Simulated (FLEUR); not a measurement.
**YCr2Si2: parallel and opposed starts**

A self-consistent run ends on one state, which hangs on the start. Several orders of YCr2Si2 are started in FLEUR and their energies compared.

Method: PBE; all-electron FLAPW, Dirac cores, scalar-relativistic bands, in FLEUR MaX-R8.1.

## Step 1: Set-up

The structure is tetragonal, space group I4/mmm (No. 139). Conventional cell: a = 3.854 Å, b = 3.854 Å, c = 10.706 Å, α = 90.00°, β = 90.00°, γ = 90.00°. Y has 8 Si at 2.99 Å and 8 Cr at 3.30 Å nearest. Nearest to Cr lie 4 Si at 2.40 Å and 4 Cr at 2.73 Å and 4 Y at 3.30 Å. Nearest to Si lie 4 Cr at 2.40 Å and 1 Si at 2.48 Å and 4 Y at 2.99 Å. Farther neighbours are not listed.

Coordinates:

```
Y Cr Si
1.0
    -1.92703    1.92703    5.35304
     1.92703   -1.92703    5.35304
     1.92703    1.92703   -5.35304
Y Cr Si
1 2 2
Direct
  0.00000 0.00000 0.00000
  0.75000 0.25000 0.50000
  0.25000 0.75000 0.50000
  0.61563 0.61563 0.00000
  0.38437 0.38437 0.00000
```

The cell comes from a database of computed structures and need not be the stable phase.

## Step 2: Start 1: ferro ++

The parallel start is the test of whether parallel moments hold.

inpgen writes inp.xml from crystal.txt; cutoffs, mixing, functional, smearing and local orbitals are then set in the file. The k list default-1 (kpts.xml, not shown) is a Γ-centred 10×10×10 mesh; where the ranks do not divide the number of points, some are split in two of half the weight.

inp.xml reads:

```
<?xml version="1.0" encoding="UTF-8" standalone="no"?>
<fleurInput fleurInputVersion="0.39">
   <comment>
      YCr2Si2
   </comment>
   <calculationSetup>
      <cutoffs Kmax="4.29" Gmax="12.9" GmaxXC="12.9" numbands="0"/>
      <scfLoop itmax="90" minDistance="0.00002" maxIterBroyd="15" imix="Anderson" alpha="0.05" precondParam="0.0" spinf="2.0" sdNocoIR="T"/>
      <coreElectrons ctail="T" frcor="F" kcrel="0" coretail_lmax="0"/>
      <xcFunctional name="pbe" relativisticCorrections="F"/>
      <magnetism jspins="2"/>
      <soc l_soc="F" theta="0.0" phi="0.0" spav="F"/>
      <expertModes spex="0" secvar="F"/>
      <geometryOptimization l_f="F" forcealpha="1.0" forcemix="BFGS" epsdisp="0.00001" epsforce="0.00001"/>
      <ldaU l_linMix="F" mixParam="0.05" spinf="1.0"/>
   </calculationSetup>
   <cell>
      <bzIntegration valenceElectrons="47.0" mode="hist" fermiSmearingEnergy="0.00293995">
         <kPointListSelection listName="default-1"/>
         <xi:include xmlns:xi="http://www.w3.org/2001/XInclude" href="kpts.xml"> </xi:include>
      </bzIntegration>
      <xi:include xmlns:xi="http://www.w3.org/2001/XInclude" href="sym.xml"> </xi:include>
      <bulkLattice scale="1.0">
         <bravaisMatrix>
            <row-1>   -3.6415646030663118     3.6415646030663118    10.1157870929332816</row-1>
            <row-2>    3.6415646030663118    -3.6415646030663118    10.1157870929332816</row-2>
            <row-3>    3.6415646030663118     3.6415646030663118   -10.1157870929332816</row-3>
         </bravaisMatrix>
      </bulkLattice>
   </cell>
   <atomSpecies>
      <species name="Yttrium (Y)" element="Y" atomicNumber="39">
         <mtSphere radius="2.8" gridPoints="925" logIncrement="0.014"/>
         <atomicCutoffs lmax="10" lnonsphr="8"/>
         <electronConfig flipSpins="F">
            <coreConfig>(1s1/2) (2s1/2) (2p1/2) (2p3/2) (3s1/2) (3p1/2) (3p3/2) (3d3/2) (3d5/2)</coreConfig>
            <valenceConfig>(4s1/2) (4p1/2) (4p3/2) (5s1/2) (4d3/2) (4d5/2)</valenceConfig>
            <stateOccupation state="(4d3/2)" spinUp="0.200000" spinDown="0.200000"/>
            <stateOccupation state="(4d5/2)" spinUp="0.300000" spinDown="0.300000"/>
         </electronConfig>
         <energyParameters s="5" p="5" d="4" f="4"/>
         <lo type="SCLO" l="0" n="4" eDeriv="0"/>
         <lo type="SCLO" l="1" n="4" eDeriv="0"/>
      </species>
      <species name="Chromium (2.500" element="Cr" atomicNumber="24">
         <mtSphere radius="2.51" gridPoints="829" logIncrement="0.015"/>
         <atomicCutoffs lmax="10" lnonsphr="8"/>
         <electronConfig flipSpins="F">
            <coreConfig>(1s1/2) (2s1/2) (2p1/2) (2p3/2)</coreConfig>
            <valenceConfig>(3s1/2) (3p1/2) (3p3/2) (4s1/2) (3d3/2) (3d5/2)</valenceConfig>
            <stateOccupation state="(4s1/2)" spinUp="0.5" spinDown="0.5"/>
            <stateOccupation state="(3d3/2)" spinUp="1.0" spinDown="1.0"/>
            <stateOccupation state="(3d5/2)" spinUp="2.75" spinDown="0.25"/>
         </electronConfig>
         <energyParameters s="4" p="4" d="3" f="4"/>
         <lo type="SCLO" l="0" n="3" eDeriv="0"/>
         <lo type="SCLO" l="1" n="3" eDeriv="0"/>
      </species>
      <species name="Silicon (Si)" element="Si" atomicNumber="14">
         <mtSphere radius="1.75" gridPoints="579" logIncrement="0.019"/>
         <atomicCutoffs lmax="6" lnonsphr="4"/>
         <electronConfig flipSpins="F">
            <coreConfig>(1s1/2) (2s1/2) (2p1/2) (2p3/2)</coreConfig>
            <valenceConfig>(3s1/2) (3p1/2) (3p3/2)</valenceConfig>
            <stateOccupation state="(3p1/2)" spinUp="0.333333" spinDown="0.333333"/>
            <stateOccupation state="(3p3/2)" spinUp="0.666667" spinDown="0.666667"/>
         </electronConfig>
         <energyParameters s="3" p="3" d="3" f="4"/>
      </species>
   </atomSpecies>
   <atomGroups>
      <atomGroup species="Yttrium (Y)">
         <relPos label="                   1">.0000000000 .0000000000 .0000000000</relPos>
         <force calculate="T" relaxXYZ="TTT"/>
      </atomGroup>
      <atomGroup species="Chromium (2.500">
         <relPos label="                   2">-1.000/4.000 1.000/4.000 1.000/2.000</relPos>
         <relPos label="                   3">1.000/4.000 -1.000/4.000 1.000/2.000</relPos>
         <force calculate="T" relaxXYZ="TTT"/>
      </atomGroup>
      <atomGroup species="Silicon (Si)">
         <relPos label="                   4">-.3843730000 -.3843730000 .0000000000</relPos>
         <relPos label="                   5">.3843730000 .3843730000 .0000000000</relPos>
         <force calculate="T" relaxXYZ="TTT"/>
      </atomGroup>
   </atomGroups>
   <output dos="F" band="F" slice="F">
      <bandDOS minEnergy="-.5*Htr" maxEnergy="0.5*Htr" sigma="0.015" storeEVData="T"/>
      <plotting iplot="0" polar="F">
         <plot TwoD="T" vec1="  1.0  0.0  0.0" vec2="  0.0  1.0  0.0" vec3="  0.0  0.0  1.0" zero="  0.0  0.0  0.0" file="plot"/>
      </plotting>
      <moessbauerParams electricFieldGradient="F" isomerShift="F" coreHyperfine="F" valenceHyperfine="F"/>
   </output>
</fleurInput>
```

crystal.txt reads:

```
YCr2Si2
&input film=F cartesian=F /
-1.92703300000  1.92703300000  5.35304400000
1.92703300000  -1.92703300000  5.35304400000
1.92703300000  1.92703300000  -5.35304400000
1.8897261246
1.0 1.0 1.0

5
39 0.00000000000  0.00000000000  0.00000000000
24 0.75000000000  0.25000000000  0.50000000000 : 2.500
24 0.25000000000  0.75000000000  0.50000000000 : 2.500
14 0.61562700000  0.61562700000  0.00000000000
14 0.38437300000  0.38437300000  0.00000000000

&kpt div1=10 div2=10 div3=10 gamma=T /
```

The run is started by

```console
$ OMP_NUM_THREADS=1 inpgen -f crystal.txt > inpgen.log  # inp.xml is then edited as shown
$ OMP_NUM_THREADS=1 mpirun -n 4 fleur_MPI > fleur.log
```

The program printed:

```text
Welcome to FLEUR        (www.flapw.de)
      MaX-Release 8.1          (www.max-centre.eu)

 ========== k-point set info ==========
 Selected k-point list: default-1
 k-point list type: mesh
 0 x 0 x 0
 Number of k points: 104

 ------------Calculation Setup---------------------------
 Number of MPI-tasks      :            4
 Number of PE/node        :            4
 Number of OMP-threads    :            1
 k-points in parallel     :            4
 pe's per k-point         :            1
 No of k-point loops      :           26
 Eigenvalue solver        :       lapack
 Number of basis functions:          756
 Approximate size of matrices (H+S) per k-point:         0.009 GB
 --------------------------------------------------------
 Iteration:     1   Distance:      30.56351677 me/bohr^3
 Iteration:     2   Distance:      20.79716889 me/bohr^3
 Iteration:     3   Distance:       7.59272197 me/bohr^3
 Iteration:     4   Distance:       8.07769869 me/bohr^3
 Iteration:     5   Distance:       4.57151459 me/bohr^3
 Iteration:     6   Distance:       4.71617128 me/bohr^3
 Iteration:     7   Distance:       3.87689318 me/bohr^3
 Iteration:     8   Distance:       2.80373689 me/bohr^3
 Iteration:     9   Distance:       2.78021397 me/bohr^3
 Iteration:    10   Distance:       2.43033963 me/bohr^3
[... 18 iterations left out ...]
 Iteration:    29   Distance:       0.00146346 me/bohr^3
 Iteration:    30   Distance:       0.00139136 me/bohr^3
 Iteration:    31   Distance:       0.00117149 me/bohr^3
 Iteration:    32   Distance:       0.00052174 me/bohr^3
 Iteration:    33   Distance:       0.00023012 me/bohr^3
 Iteration:    34   Distance:       0.00014636 me/bohr^3
 Iteration:    35   Distance:       0.00010686 me/bohr^3
 Iteration:    36   Distance:       0.00006079 me/bohr^3
 Iteration:    37   Distance:       0.00003328 me/bohr^3
 Iteration:    38   Distance:       0.00000905 me/bohr^3

 ********************************************************************
 Run finished successfully
 Stop message:
   all done
 ********************************************************************

--- out.xml (last complete iteration) ---
<iteration numberForCurrentRun="   38" overallNumber="   38">
         [... left out ...]
         <bandgap value="0.0007298926" units="eV"/>
         <sumValenceSingleParticleEnergies value="-22.6185945412" units="Htr"/>
         <FermiEnergy value="0.3686744896" units="Htr"/>
         <valenceDensity>
            <mtCharges spin="1">
               <mtCharge atomType="1" total="4.6229319" s="1.0872052" p="3.0436565" d="0.4680706" f="0.0203765"/>
               <mtCharge atomType="2" total="6.9499613" s="1.2050586" p="3.2509230" d="2.4723647" f="0.0173186"/>
               <mtCharge atomType="3" total="0.6044815" s="0.2650223" p="0.3118210" d="0.0261697" f="0.0012943"/>
            </mtCharges>
            <mtCharges spin="2">
               <mtCharge atomType="1" total="4.6533850" s="1.0898055" p="3.0470523" d="0.4923844" f="0.0205702"/>
               <mtCharge atomType="2" total="6.3016741" s="1.1982245" p="3.2432333" d="1.8403782" f="0.0160971"/>
               <mtCharge atomType="3" total="0.6149528" s="0.2676674" p="0.3225084" d="0.0235869" f="0.0010513"/>
            </mtCharges>
            <spinDependentCharge spin="1" total="24.1130631" interstitial="4.3812455" mtSpheres="19.7318175"/>
            <spinDependentCharge spin="2" total="22.8869369" interstitial="4.4002981" mtSpheres="18.4866389"/>
            <totalCharge value="47.0000000000"/>
         </valenceDensity>
         [... left out ...]
         <allElectronCharges>
            <spinDependentCharge spin="1" total="58.1130630" interstitial="4.3939409" mtSpheres="53.7191221"/>
            <spinDependentCharge spin="2" total="56.8869369" interstitial="4.4130100" mtSpheres="52.4739270"/>
            <totalCharge value="114.9999999708"/>
         </allElectronCharges>
         <magneticMomentsInMTSpheres units="muBohr">
            <globalMagMoment atomType="1" vec="0.00000   0.00000  -0.03045"/>
            <localMagMoment atomType="1" vec="0.00000   0.00000  -0.03045"/>
            <globalMagMoment atomType="2" vec="0.00000   0.00000   0.64829"/>
            <localMagMoment atomType="2" vec="0.00000   0.00000   0.64829"/>
            <globalMagMoment atomType="3" vec="0.00000   0.00000  -0.01046"/>
            <localMagMoment atomType="3" vec="0.00000   0.00000  -0.01046"/>
         </magneticMomentsInMTSpheres>
         <moessbauerParams unitsHFF="kG" unitsIS="e/bohr^3" unitsEFG="Htr/bohr^2">
         </moessbauerParams>
         <totalEnergy value="    -6067.6475472883" units="Htr">
            <sumOfEigenvalues value="    -3528.4371150329">
               <coreElectrons value="-3505.8185204917"/>
               <valenceElectrons value="-22.6185945412"/>
            </sumOfEigenvalues>
            <densityCoulombPotentialIntegral value="-9405.6729401818"/>
            <densityEffectivePotentialIntegral value="-9729.2751351841"/>
            <chargeDenXCDenIntegral value="-249.1998679133"/>
            <FockExchangeEnergyValence value="0.0000000000"/>
            <FockExchangeEnergyCore value="0.0000000000"/>
            <atomTypeDependentContributions atomType="1">
               <electronNucleiInteractionDifferentMTs value="4077.4959343490"/>
               <MadelungTerm value="-18.5318160063"/>
            </atomTypeDependentContributions>
            <atomTypeDependentContributions atomType="2">
               <electronNucleiInteractionDifferentMTs value="2504.5231331177"/>
               <MadelungTerm value="-15.5221927529"/>
            </atomTypeDependentContributions>
            <atomTypeDependentContributions atomType="3">
               <electronNucleiInteractionDifferentMTs value="677.9655403143"/>
               <MadelungTerm value="-22.4106128952"/>
            </atomTypeDependentContributions>
            <tkbTimesEntropy value="0.0034078226"/>
            <freeEnergy value="-6067.6509551109"/>
            <extrapolationTo0K value="-6067.6492511996"/>
         </totalEnergy>
         <densityConvergence units="me/bohr^3">
            <chargeDensity spin="1" distance="0.0000059483"/>
            <chargeDensity spin="2" distance="0.0000041604"/>
            <overallChargeDensity distance="0.0000090542"/>
            <spinDensity distance="0.0000048379"/>
         </densityConvergence>
      </iteration>
```

Elapsed: 8.6 min, on 4 MPI ranks of Arm Neoverse V1, shared host; peak memory 0.43 GiB; 34 min of CPU time.

Spin moment in the muffin-tin sphere by atom:

```tsv
atom	spin moment in the muffin-tin sphere (μB)
Y1	-0.030
Cr2	0.648
Cr3	0.648
Si4	-0.011
Si5	-0.011
```

This step gave:

| Item | Value |
| --- | --- |
| free energy | -165109.1937 eV |
| program's band gap on this mesh (in a metal only a level spacing) | 7.30e-4 eV |
| magnetization | 1.226 μB |
| final state | ferromagnetic |

After 38 cycles the largest moment stands at 0.648 μB.

[end of part 1 of 3]

[Logs and program files are shortened in this print: banners, set-up blocks, solver, clock and traceback lines can be left out without a mark of their own.]

[Logs are printed without paths, hosts, clocks, repeated set-up lines and the standing remarks that a program may print on its own settings, such as how far it seeks lower states.]

[Hosts, paths, dates, database ids (printed as entryN), source tags and the programs' standing remarks are cut or masked in the printed files.]

[Where a cell is said to come from a database of computed structures, the database is the Materials Project.]
